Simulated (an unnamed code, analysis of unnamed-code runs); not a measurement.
## V_P in AlP (F-43m), charge 0

How does the lattice of AlP (F-43m) respond to V_P at charge 0, and which states lie at the filling edge? The model is a cell of 64 host atoms with 1 P taken out.

Main program and level: unnamed code; plane-wave PAW DFT, PBE; relaxation and single points of a defect supercell.

## 1. The starting structure

The cell holds 63 atoms: 32 Al and 31 P. Cell: a = 11.014 Å, b = 11.014 Å, c = 11.014 Å, α = 90.0°, β = 90.0°, γ = 90.0°. It derives from AlP (space group F-43m). Nearest the centre at fractional (0.375, 0.375, 0.375): Al11 at 2.38 Å, Al18 at 2.38 Å, Al56 at 2.38 Å, Al33 at 2.38 Å, P13 at 3.89 Å, P14 at 3.89 Å, P5 at 3.89 Å, P6 at 3.89 Å.

Structure file:

```xyz
63
Lattice="11.0145 0.0000 0.0000 0.0000 0.0000 -11.0145 0.0000 11.0145 0.0000" Properties=species:S:1:pos:R:3 pbc="T T T"
Al    0.0000    0.0000    0.0000
Al    0.0000    2.7536   -2.7536
Al    2.7536    2.7536    0.0000
Al    2.7536    0.0000   -2.7536
P     1.3768    4.1304   -1.3768
P     1.3768    1.3768   -4.1304
P     4.1304    1.3768   -1.3768
Al    0.0000    5.5072    0.0000
Al    0.0000    8.2608   -2.7536
Al    2.7536    8.2608    0.0000
Al    2.7536    5.5072   -2.7536
P     1.3768    9.6376   -1.3768
P     1.3768    6.8840   -4.1304
P     4.1304    6.8840   -1.3768
P     4.1304    9.6376   -4.1304
Al    0.0000    0.0000   -5.5072
Al    0.0000    2.7536   -8.2608
Al    2.7536    2.7536   -5.5072
Al    2.7536    0.0000   -8.2608
P     1.3768    4.1304   -6.8840
P     1.3768    1.3768   -9.6376
P     4.1304    1.3768   -6.8840
P     4.1304    4.1304   -9.6376
Al    0.0000    5.5072   -5.5072
Al    0.0000    8.2608   -8.2608
Al    2.7536    8.2608   -5.5072
Al    2.7536    5.5072   -8.2608
P     1.3768    9.6376   -6.8840
P     1.3768    6.8840   -9.6376
P     4.1304    6.8840   -6.8840
P     4.1304    9.6376   -9.6376
Al    5.5072    0.0000    0.0000
Al    5.5072    2.7536   -2.7536
Al    8.2608    2.7536    0.0000
Al    8.2608    0.0000   -2.7536
P     6.8840    4.1304   -1.3768
P     6.8840    1.3768   -4.1304
P     9.6376    1.3768   -1.3768
P     9.6376    4.1304   -4.1304
Al    5.5072    5.5072    0.0000
Al    5.5072    8.2608   -2.7536
Al    8.2608    8.2608    0.0000
Al    8.2608    5.5072   -2.7536
P     6.8840    9.6376   -1.3768
P     6.8840    6.8840   -4.1304
P     9.6376    6.8840   -1.3768
P     9.6376    9.6376   -4.1304
Al    5.5072    0.0000   -5.5072
Al    5.5072    2.7536   -8.2608
Al    8.2608    2.7536   -5.5072
Al    8.2608    0.0000   -8.2608
P     6.8840    4.1304   -6.8840
P     6.8840    1.3768   -9.6376
P     9.6376    1.3768   -6.8840
P     9.6376    4.1304   -9.6376
Al    5.5072    5.5072   -5.5072
Al    5.5072    8.2608   -8.2608
Al    8.2608    8.2608   -5.5072
Al    8.2608    5.5072   -8.2608
P     6.8840    9.6376   -6.8840
P     6.8840    6.8840   -9.6376
P     9.6376    6.8840   -6.8840
P     9.6376    9.6376   -9.6376
```

The host's dielectric constants go in as inputs: 8.12 for the electrons alone, 10.38 with the ions, from a response run on this crystal (DFPT, PBE) at that run's own cell.

The cell's shortest repeat is 11.0 Å.

The total moment is held at 1 μB.

## 2. Relaxation, PBE

Random displacements of about 0.05 Å break the site symmetry at the start, so that the relaxation can reach a distorted minimum if there is one. Forces are taken at the zone centre alone. The electron count is odd, so at least one spin is unpaired; this run locks the moment at 1 μB.

Contents of q0_M1.relax_smeared/input.yaml:

```yaml
crystal:
  lattice:
    - [5.50722538, 0.0, 0.0]
    - [0.0, 0.0, -5.50722538]
    - [0.0, 5.50722538, 0.0]
  atoms:
    - { symbol: Al, position: [0.0, 0.0, 0.0] }
    - { symbol: Al, position: [0.0, 0.5, 0.5] }
    - { symbol: Al, position: [0.5, 0.0, 0.5] }
    - { symbol: Al, position: [0.5, 0.5, 0.0] }
    - { symbol: P, position: [0.25, 0.25, 0.75] }
    - { symbol: P, position: [0.25, 0.75, 0.25] }
    - { symbol: P, position: [0.75, 0.25, 0.25] }
    - { symbol: P, position: [0.75, 0.75, 0.75] }
  supercell: [2, 2, 2]
  defects: [{ vacancy: 7 }]
basis:
  ecutwfc: 420
  xc_grid: 2
hamiltonian:
  xc: pbe
kpoints:
  mp_grid: { grid: [1, 1, 1] }
magnetization:
  spin_polarized: true
  initial_magnetization: 1
  spin_locking: { lock_magnetization: hard }
scf:
  occupations: { method: fermi_dirac, width: 0.01 }
  max_iter: 80
output:
  forces: true
  charged_corrections: { epsilon: 8.12, static_epsilon: 10.38 }
relax:
  f_tol: 0.01
  max_steps: 80
  random_displacement: { amplitude: 0.05, seed: 8 }
checkpoint:
  write: "../q0_M1.relax_smeared.run"
  compress: false
  write_wavefunctions: true
  write_every: 100000
```

Launch:

```
> dft run input.yaml --threads 4 --pin off --max-ram 7536MiB --backend cpu --events-out ev --progress --plain --runs-dir out
```

Numbers of over 12 decimals in the logs are rounded to 6 here.

What it wrote:

```text
[... repeated set-up lines and file paths are left out, and long positions are rounded to six places ...]
Engine: dft, x86_64-unknown-linux-gnu
Pseudopotentials: kind: paw
Pseudopotential: Al, paw, valence charge 3, recommended cutoff 420 eV (normal), Al.paw
Pseudopotential: P, paw, valence charge 5, recommended cutoff 420 eV (normal), P.paw
Functional definition: PBE
  parameter kappa = 0.804
  parameter beta = 0.066725
  exchange = pbe_x(kappa = kappa, mu = beta*pi^2/3)
  correlation = pbe_c(beta = beta)
Crystal: 63 atoms, lattice volume = 1336.253 Å³
Basis set: ecut = 420 eV, 26001 PW (Γ), exchange–correlation on 150×150×150 points (8 copies of the dense FFT grid, shifted against one another)
Bands: 189, of which v1, the nominal top of the filled ones, is band 126 counted from 1 (125 counted from 0)
Symmetry: 1 space group operations
k-points: 1
Non-local potential: Al, projectors of the file, l = 0: 2, l = 1: 2, l = 2: 1
Non-local potential: P, projectors of the file, l = 0: 2, l = 1: 2, l = 2: 2
PAW form: soft (Blöchl's): semilocal exchange-correlation on the pseudo side does not see the compensation charge
PAW one-centre angular grid: Al, 110 points (default); XC on 64 Gauss nodes
PAW one-centre angular grid: P, 110 points (default); XC on 64 Gauss nodes
Initial density: superposition of atomic densities (chi_scale 0.1, normalization cell)
Starting moments: Σ|m| = 1 μB on 63 of 63 sites
Initial wavefunctions: pseudopotential atomic-orbital guess
Functional: x = pbe(κ = 0.804, μ = 0.219515), c = pbe(β = 0.066725)
SCF iter   1: F=—  HF=-40670.767937 eV  |F-HF|=—  |Δ(HF+E_count)|=         —  Δρ=2.36e-2 (↑2.32e-2 ↓2.36e-2)  dr2=4.50e1  dr2_m=3.58e-3  M=1.000 μB ∫|m|=1.000 μB  β_m=0.30  ethr=3.10e-3  ⟨swp⟩=9.0  Hψ=2122  notcnv=0  defer=58
preconditioner: auto → Resta (q_TF=auto, 2.065 Å⁻¹)  ε∞=4.4  [insulator: Δε(μ)=0.045 eV  Ē_g=8.682 eV  σ=0.010 eV  W_gap=0.81  n_scr=202 (ndim 8)  ℏωp=16.1 eV  f_vac=0.000  D(μ)=18.21/eV (n_scr^D=80)  ε∞_Penn≈4.4]
spin=Collinear: Resta preconditioning applied to the charge; magnetization (m = ρ↑ − ρ↓) channel mixes plain (no charge-response kernel on spin).
SCF iter   2: F=—  HF=-40663.599348 eV  |F-HF|=—  |Δ(HF+E_count)|=    7.17e0  Δρ=1.67e-2 (↑1.64e-2 ↓1.67e-2)  dr2=2.02e1  dr2_m=2.24e-3  M=1.000 μB ∫|m|=1.006 μB  β_m=0.60  ethr=3.10e-3  ⟨swp⟩=3.0  Hψ=593  notcnv=0  defer=113
SCF iter   3: F=—  HF=-40658.658770 eV  |F-HF|=—  |Δ(HF+E_count)|=    4.94e0  Δρ=3.01e-3 (↑2.96e-3 ↓3.01e-3)  dr2=4.37e-1  dr2_m=2.82e-4  M=1.000 μB ∫|m|=1.106 μB  β_m=0.77  ethr=3.10e-3  ⟨swp⟩=4.5  Hψ=770  notcnv=0  defer=113
SCF iter   4: F=—  HF=-40658.731588 eV  |F-HF|=—  |Δ(HF+E_count)|=   7.28e-2  Δρ=4.61e-4 (↑4.59e-4 ↓4.61e-4)  dr2=1.52e-2  dr2_m=1.45e-5  M=1.000 μB ∫|m|=1.156 μB  β_m=0.89  ethr=1.74e-4  ⟨swp⟩=2.5  Hψ=503  notcnv=0  defer=113
SCF iter   5: F=—  HF=-40658.750460 eV  |F-HF|=—  |Δ(HF+E_count)|=   1.89e-2  Δρ=1.56e-4 (↑1.56e-4 ↓1.43e-4)  dr2=1.72e-3  dr2_m=2.70e-6  M=1.000 μB ∫|m|=1.174 μB  β_m=0.94  ethr=6.05e-6  ⟨swp⟩=3.0  Hψ=533  notcnv=0  defer=113
SCF iter   6: F=—  HF=-40658.751646 eV  |F-HF|=—  |Δ(HF+E_count)|=   1.19e-3  Δρ=3.96e-5 (↑3.96e-5 ↓3.79e-5)  dr2=3.04e-4  dr2_m=1.59e-7  M=1.000 μB ∫|m|=1.179 μB  β_m=0.90  ethr=6.83e-7  ⟨swp⟩=2.5  Hψ=586  notcnv=0  defer=113
SCF iter   7: F=—  HF=-40658.751667 eV  |F-HF|=—  |Δ(HF+E_count)|=   2.16e-5  Δρ=9.49e-6 (↑9.49e-6 ↓8.68e-6)  dr2=1.01e-5  dr2_m=2.01e-8  M=1.000 μB ∫|m|=1.180 μB  β_m=0.94  ethr=1.21e-7  ⟨swp⟩=2.0  Hψ=456  notcnv=0  defer=113
SCF iter   8: F=-40658.751669 eV  HF=-40658.751669 eV  |F-HF|=4.01e-7  |Δ(HF+E_count)|=   2.15e-6  Δρ=3.00e-6 (↑3.00e-6 ↓2.74e-6)  dr2=1.23e-6  dr2_m=2.54e-9  M=1.000 μB ∫|m|=1.180 μB  ethr=9.96e-10  ⟨swp⟩=5.0  Hψ=1029  notcnv=0
SCF 1 converged in 8 iterations: F = -40658.751669 eV  dr2 = 1.23e-6
  greatest PAW one-centre occupation: 0.783 electrons in one spin orbital (limit 2), on the P atom at site 6 (counted from 0), in its partial waves of l = 0
relax step   1: F+E_penalty+E_count = -40658.75166887 eV  Δ(F+E_penalty+E_count) = +0.000e0 eV  max|allowed force component| = 1.007e0 eV/Å  Δτ_max = 0.0000 Å  (8 SCF iters, dr2 threshold 2.50e-6 eV, accepted)
[... the SCF cycles and remarks between the steps are left out from here to the last step ...]
relax step   2: F+E_penalty+E_count = -40659.56986636 eV  Δ(F+E_penalty+E_count) = -8.182e-1 eV  max|allowed force component| = 3.415e-1 eV/Å  Δτ_max = 0.0735 Å  (6 SCF iters, dr2 threshold 6.34e-5 eV, accepted)
relax step   3: F+E_penalty+E_count = -40659.64957032 eV  Δ(F+E_penalty+E_count) = -7.970e-2 eV  max|allowed force component| = 9.140e-2 eV/Å  Δτ_max = 0.0467 Å  (7 SCF iters, dr2 threshold 7.29e-6 eV, accepted)
relax step   4: F+E_penalty+E_count = -40659.65504543 eV  Δ(F+E_penalty+E_count) = -5.475e-3 eV  max|allowed force component| = 1.297e-2 eV/Å  Δτ_max = 0.0110 Å  (6 SCF iters, dr2 threshold 5.99e-7 eV, accepted)
SCF iter   1: F=—  HF=-40659.655944 eV  |F-HF|=—  |Δ(HF+E_count)|=         —  Δρ=5.54e-5 (↑5.42e-5 ↓5.54e-5)  dr2=2.25e-4  dr2_m=7.24e-8  M=1.000 μB ∫|m|=1.182 μB  β_m=0.30  ethr=5.89e-7  ⟨swp⟩=5.0  Hψ=889  notcnv=0  defer=113
SCF iter   2: F=—  HF=-40659.655933 eV  |F-HF|=—  |Δ(HF+E_count)|=   1.03e-5  Δρ=3.97e-5 (↑3.88e-5 ↓3.97e-5)  dr2=9.42e-5  dr2_m=4.16e-8  M=1.000 μB ∫|m|=1.182 μB  β_m=0.60  ethr=8.97e-8  ⟨swp⟩=1.0  Hψ=436  notcnv=0  defer=113
SCF iter   3: F=—  HF=-40659.655315 eV  |F-HF|=—  |Δ(HF+E_count)|=   6.18e-4  Δρ=8.10e-6 (↑7.91e-6 ↓8.10e-6)  dr2=4.22e-6  dr2_m=5.76e-9  M=1.000 μB ∫|m|=1.182 μB  β_m=0.80  ethr=3.75e-8  ⟨swp⟩=2.0  Hψ=421  notcnv=0  defer=113
SCF iter   4: F=—  HF=-40659.655316 eV  |F-HF|=—  |Δ(HF+E_count)|=   5.71e-7  Δρ=1.28e-6 (↑1.28e-6 ↓1.26e-6)  dr2=1.57e-7  dr2_m=7.88e-10  M=1.000 μB ∫|m|=1.182 μB  β_m=0.85  ethr=1.68e-9  ⟨swp⟩=2.5  Hψ=506  notcnv=0  defer=113
SCF iter   5: F=-40659.655316 eV  HF=-40659.655316 eV  |F-HF|=2.76e-10  |Δ(HF+E_count)|=   3.89e-8  Δρ=4.77e-7 (↑4.77e-7 ↓4.42e-7)  dr2=2.26e-8  dr2_m=1.38e-10  M=1.000 μB ∫|m|=1.182 μB  ethr=3.98e-11  ⟨swp⟩=4.5  Hψ=1028  notcnv=0
SCF 5 converged in 5 iterations: F = -40659.655316 eV  dr2 = 2.26e-8
relax step   5: F+E_penalty+E_count = -40659.65531592 eV  Δ(F+E_penalty+E_count) = -2.705e-4 eV  max|allowed force component| = 5.136e-3 eV/Å  Δτ_max = 0.0035 Å  (5 SCF iters, accepted)
NSCF: frozen V_eff on 1 k-points
the band table was solved once a step of the walk had ended and its energy, with any forces and stress, was formed, with the checks that follow a solve (2461 applications of the Hamiltonian). They found nothing against the state; [...]
SCF converged after 5 iterations
Magnetization: 1.0000 μB (126.0000 up, 125.0000 down)
Absolute magnetization: 1.1881 μB (∫|ρ↑−ρ↓|, with the PAW one-centre terms)
Spin contamination: 0.0021 ħ² per cell (⟨S²⟩ above its minimum at these occupations)
Per-site moments (μB) at R_I (Å): [(0.00354763, 0.980033), (0.00336695, 0.978759), (0.00367442, 0.978976), [... 60 left out ...]
Free energy (F): -40659.655316 eV
Harris-Foulkes:  -40659.655316 eV  (|F-HF|=2.76e-10)
Internal energy: -40659.655069 eV  (E = F + TS)
E sigma→0 (E₀):  -40659.655193 eV
Entropy (-TS):   -0.000247 eV (-0.004 meV/atom)
Fermi energy:    6.261226 (↑ 6.261360, ↓ 5.477979) eV
--- Per-component energies (eV) ---
  E_band       = 84.999204
  E_kinetic    = 2908.284592
  E_local      = -2785.810332  (includes V_loc(G=0)·N_el)
  E_nonlocal   = 1384.065175
  E_hartree    = 868.004375
  E_xc         = -3174.887980
  E_vxc        = -2804.577863  (∫ρ·V_xc dr)
  E_paw        = -32608.137923  (= ΣΔE_a)
  E_vpaw       = -352.970751  (= ΣTr[D̂ρ^β])
  E_aug_tail   = 0.000027  (compensation charges beyond the density's cutoff)
  E_ewald      = -7251.173004
  E_smearing   = -0.000247  (= −TS)
  E_closure    = 0.000000  (closes the sum)
  Σ components = -40659.655316   (vs F -40659.655316, Δ=0.00e0)
--- Forces (eV/Å), atoms counted from 1 ---
  atom   1  Al     0.00139571     0.00272345    -0.00171770
  atom   2  Al     0.00026551     0.00152370     0.00051911
  [... 2 atoms left out ...]
  atom   5  P     -0.00076568     0.00050313    -0.00105666
  atom   6  P     -0.00164918    -0.00040518    -0.00104376
  [... 4 atoms left out ...]
  atom  11  Al     0.00109682    -0.00198158     0.00107742
  [... 1 atom left out ...]
  atom  13  P     -0.00088124    -0.00011022     0.00227221
  atom  14  P     -0.00006451     0.00035286    -0.00041481
  [... 3 atoms left out ...]
  atom  18  Al     0.00513576     0.00237862     0.00316358
  [... 3 atoms left out ...]
  atom  22  P     -0.00032052     0.00040145    -0.00103559
  [... 7 atoms left out ...]
  atom  30  P      0.00079812     0.00093265     0.00083126
  [... 2 atoms left out ...]
  atom  33  Al     0.00355521    -0.00339545     0.00112985
  [... 22 atoms left out ...]
  atom  56  Al    -0.00016839    -0.00053602    -0.00023598
  [... 7 atoms left out ...]
  max |Σ_I F_I| component: 1.55e-5 eV/Å
--- Band table (eV) ---
  k-point 0 ↑: bands = ["-6.6443", "-5.8468", "-5.8265", "-5.8126", [... 181 left out ...] "10.5915", "10.6247", "10.6424", "10.6572"]
  k-point 0 ↓: bands = ["-6.6321", "-5.8345", "-5.8130", "-5.8063", [... 181 left out ...] "10.6025", "10.6766", "10.6969", "10.6971"]
--- Relaxed structure (5 steps of the walk, 5 accepted, 0 SCFs on fresh bases) ---
  F+E_penalty+E_count = -40659.65531592 eV   max|allowed force component| = 5.136e-3 eV/Å
  atoms:
    - { symbol: Al, position: [9.87731275738304e-6, -0.000666, -0.000643] }
    - { symbol: Al, position: [-0.000915, 0.250998, 0.251056] }
    [... 2 atoms left out ...]
    - { symbol: P, position: [0.126190, 0.127258, 0.374468] }
    - { symbol: P, position: [0.126130, 0.374364, 0.127216] }
    [... 4 atoms left out ...]
    - { symbol: Al, position: [0.250076, 0.251298, 0.499290] }
    [... 1 atom left out ...]
    - { symbol: P, position: [0.126245, 0.376162, 0.623320] }
    - { symbol: P, position: [0.375867, 0.126904, 0.623633] }
    [... 3 atoms left out ...]
    - { symbol: Al, position: [0.249693, 0.499518, 0.251044] }
    [... 3 atoms left out ...]
    - { symbol: P, position: [0.375887, 0.623618, 0.126946] }
    [... 7 atoms left out ...]
    - { symbol: P, position: [0.373291, 0.623524, 0.623611] }
    [... 2 atoms left out ...]
    - { symbol: Al, position: [0.498716, 0.251689, 0.251844] }
    [... 22 atoms left out ...]
    - { symbol: Al, position: [0.499000, 0.499016, 0.499169] }
    [... 7 atoms left out ...]
```

It took 56 s on 4 threads of Intel Xeon Platinum 8488C (Sapphire Rapids), shared host; peak memory 1.7 GiB; 3.4 min of CPU time.

Relaxation path:

```
step  energy less that of the first step (eV)  largest force component (eV/Å)
   1                                   0.0000                          1.0070
   2                                  -0.8182                          0.3415
   3                                  -0.8979                          0.0914
   4                                  -0.9034                          0.0130
   5                                  -0.9036                          0.0051
```

The atoms that moved most (Å, from the sites as typed, ahead of the random displacement, the mean shift of all atoms taken out):

```csv
atom,dx,dy,dz,length
P7,-0.014,0.020,-0.020,0.032
P37,-0.019,0.023,-0.009,0.031
P13,0.019,-0.022,-0.010,0.031
P52,-0.019,-0.010,0.022,0.031
P36,-0.019,0.010,-0.022,0.031
P30,-0.013,-0.019,0.019,0.030
P45,-0.018,-0.022,0.010,0.030
P5,0.018,-0.009,-0.022,0.030
```

The largest force component ends at 0.0051 eV/Å, within the tolerance of 0.01 eV/Å. The energy fell by 0.90 eV, counted from the randomly displaced start.

Neighbours of the ideal centre at the end:

```
atom  distance (Å)
Al33         2.354
Al56         2.367
Al11         2.371
Al18         2.377
 P37         3.858
 P36         3.859
  P7         3.861
 P52         3.864
 P45         3.865
  P5         3.867
  P6         3.868
 P22         3.868
 P14         3.869
 P13         3.871
 P30         3.872
 P20         3.872
```

(Continued in part 2 of 2.)

[Logs are printed without paths, hosts, clocks, repeated set-up lines and the standing remarks that a program may print on its own settings, such as how far it seeks lower states.]

[Hosts, paths, dates, database ids (printed as entryN), source tags and the programs' standing remarks are cut or masked in the printed files.]

[A defect's name tells the site on which it was built; relaxed atoms can leave that site.]

[For some hosts the program warned that the k-mesh of the response run may be too coarse for force constants and the static dielectric constant; such warnings are not shown here.]
